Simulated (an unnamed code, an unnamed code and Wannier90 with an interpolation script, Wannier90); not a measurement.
# G0W0 band structure of MgTePb2O6 (Elpasolite), part 2 of 3

Aim: the G0W0 bands of MgTePb2O6 (Elpasolite) along the symmetry lines, with the gap off the mesh.

unnamed code; LDA, Wannier functions and G0W0, plane waves, PAW. Known limits of the many-body steps: not at the basis limit; no spin-orbit coupling.

So far. Step 2 (LDA bands): The gap is indirect, with the least direct gap 0.04 eV higher.

## Step 4: Wannier functions by Wannier90 (O:2p Pb:6p) on 8×8×8

Localised functions give a small Hamiltonian that interpolates between mesh points at no cost.

This step: maximally localised Wannier functions from the overlaps of LDA states (plane waves, PAW).

The input, w.win:

```
num_iter = 1200
conv_tol = 1.0e-8
conv_window = 5
dis_num_iter = 4000
dis_conv_tol = 1.0e-8
dis_mix_ratio = 0.7
write_hr = true
use_ws_distance = false
num_print_cycles = 50
! dft wannier90 interface
! projections by site (counted from 0) and shell: 4 2P, 5 2P, 6 2P, 7 2P, 8 2P, 9 2P, 2 6P, 3 6P
! states of the run's bands (counted from 1): 1-57
num_bands = 57
num_wann  = 24
dis_win_min = 4.98
dis_win_max = 20.0
dis_froz_min = 4.98
dis_froz_max = 15.31
guiding_centres = true

begin unit_cell_cart
Ang
                      0.0                   3.9919                   3.9919
                   3.9919                      0.0                   3.9919
                   3.9919                   3.9919                      0.0
end unit_cell_cart

begin atoms_frac
Mg                       0.0                      0.0                      0.0
Te                       0.5                      0.5                      0.5
Pb                      0.25                     0.25                     0.25
Pb                      0.75                     0.75                     0.75
O                     0.7393                   0.2607                   0.2607
O                     0.2607                   0.7393                   0.2607
O                     0.2607                   0.7393                   0.7393
O                     0.7393                   0.2607                   0.7393
O                     0.2607                   0.2607                   0.7393
O                     0.7393                   0.7393                   0.2607
end atoms_frac

mp_grid = 8 8 8

[... the mesh's points ...]
```

Command:

```sh
$ OMP_NUM_THREADS=1 mpirun -n 8 wannier90.x w > wannier90.x.log
```

The log of the run:

```text
TEM
                                    ------

                              Lattice Vectors (Ang)
                    a_1     0.000000   3.991900   3.991900
                    a_2     3.991900   0.000000   3.991900
                    a_3     3.991900   3.991900   0.000000

                   Unit Cell Volume:     127.22397  (Ang^3)

                        Reciprocal-Space Vectors (Ang^-1)
                    b_1    -0.786992   0.786992   0.786992
                    b_2     0.786992  -0.786992   0.786992
                    b_3     0.786992   0.786992  -0.786992

 *----------------------------------------------------------------------------*
 |   Site       Fractional Coordinate          Cartesian Coordinate (Ang)     |
 +----------------------------------------------------------------------------+
 | mg   1   0.00000   0.00000   0.00000   |    0.00000   0.00000   0.00000    |
 | te   1   0.50000   0.50000   0.50000   |    3.99190   3.99190   3.99190    |
 | pb   1   0.25000   0.25000   0.25000   |    1.99595   1.99595   1.99595    |
 | pb   2   0.75000   0.75000   0.75000   |    5.98785   5.98785   5.98785    |
 | o    1   0.73930   0.26070   0.26070   |    2.08138   3.99190   3.99190    |
 | o    2   0.26070   0.73930   0.26070   |    3.99190   2.08138   3.99190    |
 | o    3   0.26070   0.73930   0.73930   |    5.90242   3.99190   3.99190    |
 | o    4   0.73930   0.26070   0.73930   |    3.99190   5.90242   3.99190    |
 | o    5   0.26070   0.26070   0.73930   |    3.99190   3.99190   2.08138    |
 | o    6   0.73930   0.73930   0.26070   |    3.99190   3.99190   5.90242    |
 *----------------------------------------------------------------------------*
                                ------------
                                K-POINT GRID
                                ------------

             Grid size =  8 x  8 x  8      Total points =  512

 *---------------------------------- MAIN ------------------------------------*
 |  Number of Wannier Functions               :                24             |
 |  Number of Objective Wannier Functions     :                24             |
 |  Number of input Bloch states              :                57             |
 |  Output verbosity (1=low, 5=high)          :                 1             |
 |  Timing Level (1=low, 5=high)              :                 1             |
 |  Optimisation (0=memory, 3=speed)          :                 3             |
 |  Length Unit                               :               Ang             |
 |  Post-processing setup (write *.nnkp)      :                 F             |
 |  Using Gamma-only branch of algorithms     :                 F             |
 *----------------------------------------------------------------------------*
 *------------------------------- WANNIERISE ---------------------------------*
 |  Total number of iterations                :              1200             |
 |  Number of CG steps before reset           :                 5             |
 |  Trial step length for line search         :             2.000             |
 |  Convergence tolerence                     :         0.100E-07             |
 |  Convergence window                        :                 5             |
 |  Iterations between writing output         :                50             |
 |  Iterations between backing up to disk     :               100             |
 |  Write r^2_nm to file                      :                 F             |
 |  Write xyz WF centres to file              :                 F             |
 |  Write on-site energies <0n|H|0n> to file  :                 F             |
 |  Use guiding centre to control phases      :                 T             |
 |  Use phases for initial projections        :                 F             |
 |  Iterations before starting guiding centres:                 0             |
 |  Iterations between using guiding centres  :                 1             |
 *----------------------------------------------------------------------------*
 *------------------------------- DISENTANGLE --------------------------------*
 |  Using band disentanglement                :                 T             |
 |  Total number of iterations                :              4000             |
 |  Mixing ratio                              :             0.700             |
 |  Convergence tolerence                     :         1.000E-08             |
 |  Convergence window                        :                 3             |
 *----------------------------------------------------------------------------*
 *-------------------------------- PLOTTING ----------------------------------*
 |  Plotting Hamiltonian in WF basis          :                 T             |
 *----------------------------------------------------------------------------*

 *---------------------------------- K-MESH ----------------------------------*
 +----------------------------------------------------------------------------+
 |                    Distance to Nearest-Neighbour Shells                    |
 |                    ------------------------------------                    |
 |          Shell             Distance (Ang^-1)          Multiplicity         |
 |          -----             -----------------          ------------         |
[...]
Starting a new Wannier90 calculation ...

 Reading overlaps from w.mmn    : dft wannier90 interface

 Reading projections from w.amn : dft wannier90 interface

 *------------------------------- DISENTANGLE --------------------------------*
 +----------------------------------------------------------------------------+
 |                              Energy  Windows                               |
 |                              ---------------                               |
 |                   Outer:    4.98000  to   20.00000  (eV)                   |
 |                   Inner:    4.98000  to   15.31000  (eV)                   |
 +----------------------------------------------------------------------------+
   Number of target bands to extract:   24

                   Unitarised projection of Wannier functions
                   ------------------------------------------
   A_mn = <psi_m|g_n> --> S = A.A^+ --> U = S^-1/2.A
   In dis_project... done
   Using an inner window (linner = T)
   In dis_proj_froz... done

                   Extraction of optimally-connected subspace
                   ------------------------------------------
 +---------------------------------------------------------------------+<-- DIS
 |  Iter     Omega_I(i-1)      Omega_I(i)      Delta (frac.)           |<-- DIS
 +---------------------------------------------------------------------+<-- DIS
       1      50.71171276      50.71171276      -2.554E-15              <-- DIS
       2      50.71171276      50.71171276       6.661E-16              <-- DIS
       3      50.71171276      50.71171276       8.882E-16              <-- DIS

             <<<      Delta < 1.000E-08  over  3 iterations     >>>
             <<< Disentanglement convergence criteria satisfied >>>

        Final Omega_I    50.71171276 (Ang^2)

 +----------------------------------------------------------------------------+

 Writing checkpoint file w.chk... done

 *------------------------------- WANNIERISE ---------------------------------*
 +--------------------------------------------------------------------+<-- CONV
 | Iter  Delta Spread     RMS Gradient      Spread (Ang^2)            |<-- CONV
 +--------------------------------------------------------------------+<-- CONV

 ------------------------------------------------------------------------------
 Initial State
  WF centre and spread    1  (  2.173331,  3.991900,  3.991900 )     1.56927531
  WF centre and spread    2  (  2.738794,  3.991900,  3.991900 )     3.53546625
  WF centre and spread    3  (  2.173331,  3.991900,  3.991900 )     1.56927531
  WF centre and spread    4  (  3.991900,  2.173331,  3.991900 )     1.56927531
  WF centre and spread    5  (  3.991900,  2.173331,  3.991900 )     1.56927531
  WF centre and spread    6  (  3.991900,  2.738794,  3.991900 )     3.53546625
  WF centre and spread    7  (  5.810469,  3.991900,  3.991900 )     1.56927531
  WF centre and spread    8  (  5.245006,  3.991900,  3.991900 )     3.53546625
  WF centre and spread    9  (  5.810469,  3.991900,  3.991900 )     1.56927531
  WF centre and spread   10  (  3.991900,  5.810469,  3.991900 )     1.56927531
[...]
Sum of centres and spreads ( 95.805600, 95.805600, 95.805600 )    57.86035736

      0     0.579E+02     0.0000000000       57.8603573646       0.50  <-- CONV
        O_D=      0.2076092 O_OD=      6.9410354 O_TOT=     57.8603574 <-- SPRD
 ------------------------------------------------------------------------------
 Cycle:      1
[...]
Sum of centres and spreads ( 95.805600, 95.805600, 95.805600 )    56.01971691

      1    -0.184E+01     0.7423062338       56.0197169114       0.59  <-- CONV
        O_D=      0.0941033 O_OD=      5.2139008 O_TOT=     56.0197169 <-- SPRD
 Delta: O_D= -0.1135059E+00 O_OD= -0.1727135E+01 O_TOT= -0.1840640E+01 <-- DLTA
 ------------------------------------------------------------------------------
 Cycle:     50
[...]
Sum of centres and spreads ( 95.805600, 95.805600, 95.805600 )    54.56011830

     50    -0.130E-05     0.0009898058       54.5601183028       4.76  <-- CONV
        O_D=      0.0235822 O_OD=      3.8248233 O_TOT=     54.5601183 <-- SPRD
 Delta: O_D= -0.1307756E-05 O_OD=  0.3666736E-08 O_TOT= -0.1304089E-05 <-- DLTA
 ------------------------------------------------------------------------------

             <<<     Delta < 1.000E-08  over  5 iterations     >>>
             <<< Wannierisation convergence criteria satisfied >>>

 Final State
[...]
WF centre and spread   20  (  1.995950,  1.995950,  1.995950 )     2.88865659
  WF centre and spread   21  (  1.995950,  1.995950,  1.995950 )     2.88865659
  WF centre and spread   22  (  5.987850,  5.987850,  5.987850 )     2.88865659
  WF centre and spread   23  (  5.987850,  5.987850,  5.987850 )     2.88865659
  WF centre and spread   24  (  5.987850,  5.987850,  5.987850 )     2.88865659
  Sum of centres and spreads ( 95.805600, 95.805600, 95.805600 )    54.56011286

         Spreads (Ang^2)       Omega I      =    50.711712762
        ================       Omega D      =     0.023573101
                               Omega OD     =     3.824826992
    Final Spread (Ang^2)       Omega Total  =    54.560112856
 ------------------------------------------------------------------------------

 Writing checkpoint file w.chk... done

 *---------------------------------------------------------------------------*
 |                               PLOTTING                                    |
 *---------------------------------------------------------------------------*

 All done: wannier90 exiting
```

This step gave:

| Property | Result |
| --- | --- |
| gauge-invariant spread | 50.71 Å² |
| diagonal spread | 0.02357 Å² |
| off-diagonal spread | 3.825 Å² |
| total spread | 54.56 Å² |
| disentanglement steps | 3 |
| r.m.s. interpolation error | 0.001209 eV |
| r.m.s. error near the gap | 2.05e-4 eV |

Near the gap the model misses directly solved bands by 0.2 meV r.m.s. and by 19 meV at most in the window tested. This tests the starting bands, not the corrections carried with them.

Wannier functions, by row:

| function | x (Å) | y (Å) | z (Å) | spread (Å²) | nearest atom | distance (Å) |
| --- | --- | --- | --- | --- | --- | --- |
| 1 | 2.167 | 3.992 | 3.992 | 1.456 | O5 | 0.086 |
| 2 | 2.791 | 3.992 | 3.992 | 3.292 | O5 | 0.709 |
| 3 | 2.167 | 3.992 | 3.992 | 1.456 | O5 | 0.086 |
| 4 | 3.992 | 2.167 | 3.992 | 1.456 | O6 | 0.086 |
| 5 | 3.992 | 2.167 | 3.992 | 1.456 | O6 | 0.086 |
| 6 | 3.992 | 2.791 | 3.992 | 3.292 | O6 | 0.709 |
| 7 | 5.816 | 3.992 | 3.992 | 1.456 | O7 | 0.086 |
| 8 | 5.193 | 3.992 | 3.992 | 3.292 | O7 | 0.709 |
| 9 | 5.816 | 3.992 | 3.992 | 1.456 | O7 | 0.086 |
| 10 | 3.992 | 5.816 | 3.992 | 1.456 | O8 | 0.086 |
| 11 | 3.992 | 5.816 | 3.992 | 1.456 | O8 | 0.086 |
| 12 | 3.992 | 5.193 | 3.992 | 3.292 | O8 | 0.709 |
| 13 | 3.992 | 3.992 | 2.791 | 3.292 | O9 | 0.709 |
| 14 | 3.992 | 3.992 | 2.167 | 1.456 | O9 | 0.086 |
| 15 | 3.992 | 3.992 | 2.167 | 1.456 | O9 | 0.086 |
| 16 | 3.992 | 3.992 | 5.193 | 3.292 | O10 | 0.709 |
| 17 | 3.992 | 3.992 | 5.816 | 1.456 | O10 | 0.086 |
| 18 | 3.992 | 3.992 | 5.816 | 1.456 | O10 | 0.086 |
| 19 | 1.996 | 1.996 | 1.996 | 2.889 | Pb3 | 0 |
| 20 | 1.996 | 1.996 | 1.996 | 2.889 | Pb3 | 0 |
| 21 | 1.996 | 1.996 | 1.996 | 2.889 | Pb3 | 0 |
| 22 | 5.988 | 5.988 | 5.988 | 2.889 | Pb4 | 0 |
| 23 | 5.988 | 5.988 | 5.988 | 2.889 | Pb4 | 0 |
| 24 | 5.988 | 5.988 | 5.988 | 2.889 | Pb4 | 0 |

Frozen up to 5.69 eV; above it the model need not follow the bands. Electronic bands along the path, in eV, zero at the valence-band top:

| point | band 42 | band 43 | band 44 | band 45 | band 46 | band 47 | band 48 | band 49 |
| --- | --- | --- | --- | --- | --- | --- | --- | --- |
| Γ | -1.24 | -0.04 | -0.04 | -0.04 | 2.69 | 6.53 | 6.53 | 6.53 |
| halfway | -1.05 | -0.57 | -0.57 | -0.02 | 3.62 | 5.00 | 5.67 | 5.67 |
| X | -1.09 | -0.79 | -0.05 | 0.00 | 2.96 | 4.67 | 4.96 | 5.12 |
| halfway | -1.06 | -0.72 | -0.10 | -0.07 | 3.13 | 4.68 | 4.99 | 5.05 |
| U | -0.87 | -0.58 | -0.28 | -0.23 | 3.57 | 4.62 | 4.76 | 5.25 |
| jump to K | -0.87 | -0.58 | -0.28 | -0.23 | 3.57 | 4.62 | 4.76 | 5.25 |
| halfway | -0.87 | -0.46 | -0.41 | -0.24 | 3.70 | 5.24 | 5.29 | 5.41 |
| Γ | -1.24 | -0.04 | -0.04 | -0.04 | 2.69 | 6.53 | 6.53 | 6.53 |
| halfway | -1.11 | -0.29 | -0.29 | -0.21 | 3.42 | 5.20 | 5.64 | 6.25 |
| L | -0.65 | -0.51 | -0.51 | -0.45 | 3.75 | 3.95 | 4.47 | 6.08 |
| halfway | -0.67 | -0.53 | -0.51 | -0.48 | 3.97 | 4.24 | 4.60 | 5.39 |
| W | -0.51 | -0.51 | -0.37 | -0.37 | 3.89 | 4.27 | 4.73 | 5.43 |
| halfway | -0.99 | -0.65 | -0.14 | -0.14 | 3.30 | 4.68 | 4.84 | 5.13 |
| X | -1.09 | -0.79 | -0.05 | 0.00 | 2.96 | 4.67 | 4.96 | 5.12 |

The same for Kohn-Sham, solved directly:

| point | band 42 | band 43 | band 44 | band 45 | band 46 | band 47 | band 48 | band 49 |
| --- | --- | --- | --- | --- | --- | --- | --- | --- |
| Γ | -1.24 | -0.04 | -0.04 | -0.04 | 2.69 | 6.53 | 6.53 | 6.53 |
| X | -1.09 | -0.79 | -0.05 | 0.00 | 2.96 | 4.67 | 4.96 | 5.12 |
| U | -0.87 | -0.58 | -0.28 | -0.23 | 3.57 | 4.62 | 4.76 | 5.25 |
| K | -0.87 | -0.58 | -0.28 | -0.23 | 3.57 | 4.62 | 4.76 | 5.25 |
| Γ | -1.24 | -0.04 | -0.04 | -0.04 | 2.69 | 6.53 | 6.53 | 6.53 |
| L | -0.65 | -0.51 | -0.51 | -0.45 | 3.75 | 3.95 | 4.47 | 6.08 |
| W | -0.51 | -0.51 | -0.37 | -0.37 | 3.89 | 4.27 | 4.73 | 5.43 |
| X | -1.09 | -0.79 | -0.05 | 0.00 | 2.96 | 4.67 | 4.96 | 5.12 |

[end of part 2 of 3]

[Paths, hosts, dates, memory and timing lines, banners, echoed tables and standing remarks are left out of the program output.]

[Logs are printed without paths, hosts, clocks, repeated set-up lines and the standing remarks that a program may print on its own settings, such as how far it seeks lower states.]

[Runs of the session that timed out or met a known fault of the program may be left out.]

[Hosts, paths, dates, database ids (printed as entryN), source tags and the programs' standing remarks are cut or masked in the printed files.]
